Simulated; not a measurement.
# B_O in SiO2 (P3_121), charge −1, part 2 of 2

Wanted: the geometry of B_O at charge −1 in SiO2 (P3_121), and the states that it brings. We take a cell of 72 host atoms with 1 O taken out and 1 B put in.

Plane-wave PAW DFT, r2SCAN; relaxation and single points of a defect supercell at fixed charge in a uniform background.

So far: The starting structure; Relaxing the atoms, r2SCAN.

### 2. Relaxing the atoms, r2SCAN (continued)

Level of this step: plane-wave PAW DFT, r2SCAN; relaxation of all atoms of a defect supercell at fixed charge in a uniform background; PAW set soft_1.

The steps of the relaxation:

```tsv
step	energy less that of the first step (eV)	largest force component (eV/Å)
1	0.0000	8.1278
2	-3.7832	4.4926
3	-5.8910	1.7164
4	-6.3476	0.5650
5	-6.4466	0.3849
6	-6.5513	0.4992
7	-6.6240	0.4840
8	-6.6693	0.5389
9	-6.6924	0.6098
10	-6.7490	0.5608
11	-6.7830	0.0914
12	-6.7845	0.1241
13	-6.7861	0.0289
14	-6.7864	0.0147
```

The atoms that moved most (Å, from the sites as typed, ahead of the random displacement, the mean shift of all atoms taken out):

```tsv
atom	dx	dy	dz	length
B14	0.065	0.634	-0.521	0.824
Si56	-0.141	-0.338	0.403	0.545
O34	-0.262	0.277	0.192	0.427
Si39	-0.074	-0.256	0.199	0.333
O60	-0.035	-0.216	0.250	0.332
O32	-0.232	0.177	-0.085	0.304
O59	0.000	-0.194	0.199	0.278
Si30	-0.122	0.240	-0.057	0.275
```

The largest force component ends at 0.0147 eV/Å, within the tolerance of 0.02 eV/Å. The energy fell by 6.79 eV, counted from the randomly displaced start.

Neighbours of B14 at the end:

```tsv
atom	distance (Å)
Si10	1.968
Si30	1.992
Si56	2.259
O26	2.669
O27	2.844
O58	2.886
O34	2.888
O35	2.909
O4	2.934
O9	2.961
```

### 3. Single point on the relaxed structure

Defect states can disperse in a cell of this size, so the energy is taken again at a 2×2×2 shifted mesh, on the relaxed structure. This run also reports how far each state near the gap is spread.

The sampling is now a 2×2×2 shifted mesh.

File qm1.point/input.yaml:

```yaml
crystal:
  checkpoint: "../qm1.relax.run"
  host: checkpoint
total_charge: -1
basis:
  ecutwfc: 500
  xc_grid: 2
hamiltonian:
  xc: r2scan
  pseudopotentials: { kind: paw, paw: { folder: soft_1 } }
kpoints:
  mp_grid: { grid: [2, 2, 2], shift: [0.5, 0.5, 0.5] }
scf:
  occupations: { method: fermi_dirac, width: 0.01 }
  max_iter: 100
output:
  forces: true
  eigenvalues: true
  charged_corrections:
    epsilon: [2.49, 2.49, 2.52]
    static_epsilon: [4.64, 4.64, 4.86]
    defect_position: [0.293394, 0.427913, 0.558959]
  eigenstates: { localisation: true }
  populations: true
  band_densities: [{ bands: [v1, v1] }, { bands: [c1, c1] }]
  write_density: true
  write_potential: true
  volumetric_format: npy
checkpoint:
  read: "../qm1.relax.run"
  write: "../qm1.point.run"
  compress: false
  write_wavefunctions: false
  write_every: 100000
```

Launch:

```sh
> dft run input.yaml --threads 4 --pin off --max-ram 15073MiB --backend cpu --events-out ev --progress --plain --runs-dir out
```

Numbers of over 12 decimals in the logs are rounded to 6 here.

The program printed:

```text
[...]
crystal.checkpoint: the structure is that of <dir>, a `relax` run, at its step 14: its result, under r2scan at a charge of -1 e; 72 atoms read, 0 with a starting moment; crystal.structure_sha256 for this input is
[...]
Crystal: 72 atoms, lattice volume = 908.797 Å³
Basis set: ecut = 500 eV, 23025 PW (Γ), exchange–correlation on 144×144×160 points (8 copies of the dense FFT grid, shifted against one another)
Bands: 263, of which v1, the nominal top of the filled ones, is band 191 counted from 1 (190 counted from 0)
Symmetry: 1 space group operations
[...]
k-points: 4 of 8 (time reversal used)
[...]
Stability of the state it starts from, as read at its close in the unpolarized treatment: not read negative (Ritz values of 1 − χ₀K, real part plus size of imaginary part, from 0.95 to 1.4, by its mixing steps under no symmetry)
[...]
SCF iter   4: F=-42297.575869 eV  HF=-42297.575869 eV  |F-HF|=1.47e-8  |Δ(HF+E_count)|=   8.97e-8  Δρ=2.49e-6  dr2=5.03e-8  dr2_τ=2.25e-9  ethr=2.62e-11  ⟨swp⟩=12.8  Hψ=8703  notcnv=0
SCF 1 converged in 4 iterations: F = -42297.575869 eV  dr2 = 5.03e-8
[...]
SCF converged after 4 iterations
Free energy (F): -42297.575869 eV
[...]
Internal energy: -42297.575869 eV  (E = F + TS)
E sigma→0 (E₀):  -42297.575869 eV
Fermi energy:    5.744887 eV
[...]
--- Forces (eV/Å), atoms counted from 1 ---
  atom   1  Si    -0.00058124    -0.00134261    -0.00044132
  atom   2  Si    -0.00351490    -0.00734987    -0.00339866
  [... 1 atom left out ...]
  atom   4  O      0.00617194    -0.00628259     0.00500862
  [... 4 atoms left out ...]
  atom   9  O     -0.00193285     0.00011135     0.00263534
  atom  10  Si    -0.00344498    -0.00605934    -0.00078304
  [... 3 atoms left out ...]
  atom  14  B     -0.00621172     0.01447032     0.00452450
  atom  15  O     -0.00202085     0.00716691     0.00095263
  atom  16  O     -0.00025148     0.00377712    -0.00376259
  [... 13 atoms left out ...]
  atom  30  Si     0.00536133    -0.00108939    -0.00126871
  [... 3 atoms left out ...]
  atom  34  O     -0.00207606     0.00005227    -0.00457295
  atom  35  O      0.00955608    -0.00050119    -0.00313480
  [... 20 atoms left out ...]
  atom  56  Si     0.00328672    -0.00601967    -0.00104872
  [... 16 atoms left out ...]
  max |Σ_I F_I| component: 1.30e-3 eV/Å
[...]
F Makov-Payne    = n/a  (the rows are of the electrons' constant alone; dft place-levels tells what screens the charge)
[...]
--- Band table (eV) ---
[...]
[... further k-points left out ...]
--- Löwdin populations: 72 sites ---
  site symbol       q [e]
     0     Si      2.2052
     1     Si      2.2200
  [... 1 atom left out ...]
     3      O      6.7867
  [... 4 atoms left out ...]
     8      O      6.7954
     9     Si      2.4867
  [... 3 atoms left out ...]
    13      B      3.6121
    14      O      6.7877
    15      O      6.7916
  [... 13 atoms left out ...]
    29     Si      2.4964
  [... 3 atoms left out ...]
    33      O      6.7879
    34      O      6.7894
  [... 20 atoms left out ...]
    55     Si      2.4064
  [... 16 atoms left out ...]
  spilling = 0.013636 (of n_electrons = 382.000000)
--- Band densities, each state counted as filled ---
  window                                       electrons  max residual (eV)  cut levels
  bands: [v1, v1]                               2.000000             1.7e-9           0
  bands: [c1, c1]                               2.000000             1.0e-4           0
```

Elapsed: 1.9 min, on 4 threads of Arm Neoverse V1, shared host; peak memory 5.4 GiB.

Under r2SCAN at a 2×2×2 shifted mesh the largest force component on this structure is 0.01 eV/Å.

States next to the filling edge at the first k-point, on the run's own zero (eigenstates.tsv). The participation number counts the atoms that a state is spread over, of 72; bands count from 0.

```tsv
spin	band	energy (eV)	occupation	participation	largest share on	share
both	185	1.994	2.00	19.4	O43	0.13
both	186	2.036	2.00	22.0	O27	0.13
both	187	2.710	2.00	2.8	O60	0.57
both	188	2.824	2.00	2.6	O60	0.60
both	189	3.765	2.00	5.2	B14	0.38
both	190	4.755	2.00	4.2	B14	0.44
both	191	6.732	0.00	2.6	B14	0.61
both	192	9.536	0.00	62.5	O54	0.03
both	193	10.159	0.00	49.8	O72	0.03
both	194	10.343	0.00	45.4	O54	0.05
both	195	10.447	0.00	57.1	O59	0.03
```

Under r2SCAN at the first k-point of a 2×2×2 shifted mesh, the highest filled state is spread over 4 of 72 atoms, and the lowest empty one, 1.98 eV above it, is spread over 3 of 72 atoms.

Valence electrons by atom (Löwdin), nearest atoms first, with the excess over far atoms of the same element, which can also hold differences between inequivalent host sites (the log counts sites from 0):

```tsv
atom	distance from the centre (Å)	electrons	excess
B14	0.82	3.612	-
Si10	1.58	2.487	0.278
Si30	1.75	2.496	0.287
O16	2.37	6.792	-0.004
O35	2.66	6.789	-0.007
O15	2.67	6.788	-0.008
O4	2.73	6.787	-0.009
O9	2.82	6.795	-0.001
```

Smooth density of the highest filled band in the bc plane at fractional x = 0.293, through the centre, with atoms of Si and O and B within 0.45 Å of it.

Ten steps, logarithmic in the rise over the least value, from '0' (0.00 Å⁻³) to '9' (0.17 Å⁻³), each cell a mean:
```
0000000000000000000000000000
0000000000000000000000000000
0000000000000000000000000000
0000000000000000000000000000
0000000000000000000000000000
0000000000000011000000000000
0000000000112210000000000000
0000001001345542000000000000
0001012103567774100000000000
0000012125778874100000000000
1000000047889973331001000133
1000000136778867652011000123
0000000112334699863021021000
0000000000025788753000021000
0000000000123455431000011000
0000000000000245310000000000
0000000000002589720000000000
0000000000001466410000000000
0000000000000046642000000000
0000000000000146541000000000
0000000000000023320000000000
0000000000013200000000000000
0000000000013200000000000000
0000000000110000000000000000
```
Columns run along b (9.8 Å), rows up along c (10.8 Å). Atoms in or near the plane, at fractional coordinates: Si at (0.27, 0.00), O at (0.43, 0.06), Si at (0.28, 0.49), B at (0.50, 0.51), Si at (0.76, 0.00), O at (0.92, 0.06), O at (0.57, 0.27), Si at (0.78, 0.51), O at (0.95, 0.55).

Smooth density of the lowest empty band in the bc plane at fractional x = 0.293, through the centre, with atoms of Si and O and B within 0.45 Å of it.

Values in Å⁻³, 13 rows by 16 columns, each cell a mean:
```
0.00 0.00 0.00 0.00 0.00 0.00 0.00 0.00 0.00 0.00 0.00 0.00 0.00 0.00 0.00 0.00
0.00 0.00 0.00 0.00 0.00 0.00 0.00 0.00 0.00 0.00 0.00 0.00 0.00 0.00 0.00 0.00
0.00 0.00 0.00 0.00 0.00 0.00 0.00 0.00 0.00 0.00 0.00 0.00 0.00 0.00 0.00 0.00
0.00 0.00 0.00 0.00 0.00 0.00 0.00 0.00 0.00 0.00 0.00 0.00 0.00 0.00 0.00 0.00
0.00 0.00 0.00 0.00 0.00 0.01 0.02 0.03 0.03 0.01 0.00 0.00 0.00 0.00 0.00 0.00
0.00 0.00 0.00 0.00 0.01 0.02 0.02 0.03 0.03 0.01 0.00 0.00 0.00 0.00 0.00 0.00
0.00 0.00 0.00 0.00 0.00 0.01 0.04 0.28 0.30 0.07 0.01 0.00 0.00 0.00 0.00 0.00
0.00 0.00 0.00 0.00 0.00 0.01 0.04 0.10 0.10 0.04 0.01 0.00 0.00 0.00 0.00 0.00
0.00 0.00 0.00 0.00 0.00 0.00 0.00 0.00 0.01 0.01 0.00 0.00 0.00 0.00 0.00 0.00
0.00 0.00 0.00 0.00 0.00 0.00 0.00 0.00 0.02 0.01 0.00 0.00 0.00 0.00 0.00 0.00
0.00 0.00 0.00 0.00 0.00 0.00 0.00 0.00 0.00 0.00 0.00 0.00 0.00 0.00 0.00 0.00
0.00 0.00 0.00 0.00 0.00 0.00 0.00 0.00 0.00 0.00 0.00 0.00 0.00 0.00 0.00 0.00
0.00 0.00 0.00 0.00 0.00 0.00 0.00 0.00 0.00 0.00 0.00 0.00 0.00 0.00 0.00 0.00
```
Columns run along b (9.8 Å), rows up along c (10.8 Å). Atoms in or near the plane, at fractional coordinates: Si at (0.27, 0.00), O at (0.43, 0.06), Si at (0.28, 0.49), B at (0.50, 0.51), Si at (0.76, 0.00), O at (0.92, 0.06), O at (0.57, 0.27), Si at (0.78, 0.51), O at (0.95, 0.55).

Valence density in the bc plane at fractional x = 0.293, through the centre, with atoms of Si and O and B within 0.45 Å of it. It is the smooth field of the valence electrons, not physical close to the nuclei.

Ten steps, logarithmic in the rise over the least value, from '_' (0.0 e/Å³) to '@' (7.1 e/Å³), each cell a mean:
```
..______..------::----====--..____..::------::----==--::
________..::------::::....__________..::------::::....__
__....__....::::::::..________....__....::::::::..______
------::............______..::----::............______..
++**++--::______________..::==++++--::______________..--
**##**==::..____________..--++****==::..____________::==
++**++==::....__________..--++++++==::......________..--
--------------::..______..::--------------::..____..::--
==----==++++++==::......::--==------========::..::--==++
**==----++****==--::::----==++++==----======----==**##%%
##==::::--==++==----======++++++--::::----------++%%@@@@
**--....::------::==++++++======--::..::----::--++**%%%%
--..__..::----::::--======------::....::------::--======
..____....::--------------::::::::....::------::::......
....____....::::::::........::::::......::::::....______
----::..............____..::======--..........______..::
++++==::..______________::==**####==::______________::==
****++--..____________..::++##%%##++::____________..::==
++++==--....__________..::==**##**==::____________..::==
------------::..____..::::--======--::....______..::----
------==++++==::..::--==++++------------::....::--++++++
++----==++**++----==**%%%%##++--::--====--::::==**%%%%##
++::::--==++==----++##@@@@%%++--::::--==------++##@@@@%%
--......::----::::==**##%%**==......::----::::==**####**
```
Columns run along b (9.8 Å), rows up along c (10.8 Å). Atoms in or near the plane, at fractional coordinates: Si at (0.27, 0.00), O at (0.43, 0.06), Si at (0.28, 0.49), B at (0.50, 0.51), Si at (0.76, 0.00), O at (0.92, 0.06), O at (0.57, 0.27), Si at (0.78, 0.51), O at (0.95, 0.55).

From the caveats of place-levels on the r2SCAN run of this state at a 2×2×2 shifted mesh, each cut to its opening words:

- charge −1: the far atoms show a dipole or second moment of the defect's charge, for which the correction takes or leaves out 0.328 eV: further moments aren't read, and [...]
- charge −1: its displacements don't fall off away from the defect: farther atoms stand 0.149 Å off the host's places

### 4. Outcome

| Property | Result |
| --- | --- |
| charge | −1 |
| total moment | none, the run has no spin polarisation |
| energy over the lowest state of this charge, uncorrected | 0.45 eV |
| energy gained in the first finished relaxation of this state as set up | 6.79 eV, from the randomly displaced start |
| largest displacement from the ideal sites | 0.82 Å |
| neighbours of B14 | Si 1.97, Si 1.99, Si 2.26, O 2.67, O 2.84, O 2.89, O 2.89, O 2.91, O 2.93 Å |
| correction by place-levels, image charge and alignment (r2SCAN) | 0.26 eV |
| move of B14 off its site | 0.82 Å |
| highest filled state at the first k-point | spread over 4 of 72 atoms |
| lowest empty state at the first k-point | 1.98 eV above it, spread over 3 of 72 atoms |

What this shows: At charge −1 the cell relaxes by 6.79 eV from its start (a figure that depends in part on that start) in its first finished relaxation; after the last one (r2SCAN) atoms stand up to 0.82 Å from the ideal sites; at the first k-point the highest filled state is spread over 4 of 72 atoms and the lowest empty one lies 1.98 eV above it. place-levels (r2SCAN) holds charge −1 at 2 μB (lowest) and 0 μB (0.33 eV over the lowest), and puts (0/−1) at 4.45 eV and (−1/−2) at 5.10 eV above the valence top, with a gap of 6.60 eV. Another run of this charge, with another spin or start, lies 0.45 eV lower under r2SCAN at a 2×2×2 shifted mesh, so this is not the ground state. The energy fell by 6.786 eV from the randomly displaced start; against the sites as typed, B14 ends farthest off, by 0.82 Å, once the mean shift is taken out. B14 ends 0.82 Å from where it was put, so the defect's name tells the start alone. Limits: r2SCAN makes the gap too small and tends to spread out bound carriers.

[Logs are printed without paths, hosts, clocks, repeated set-up lines and the standing remarks that a program may print on its own settings, such as how far it seeks lower states.]

[Hosts, paths, dates, database ids (printed as entryN), source tags and the programs' standing remarks are cut or masked in the printed files.]

[A defect's name tells the site on which it was built; relaxed atoms can leave that site.]

[For some hosts the program warned that the k-mesh of the response run may be too coarse for force constants and the static dielectric constant; such warnings are not shown here.]
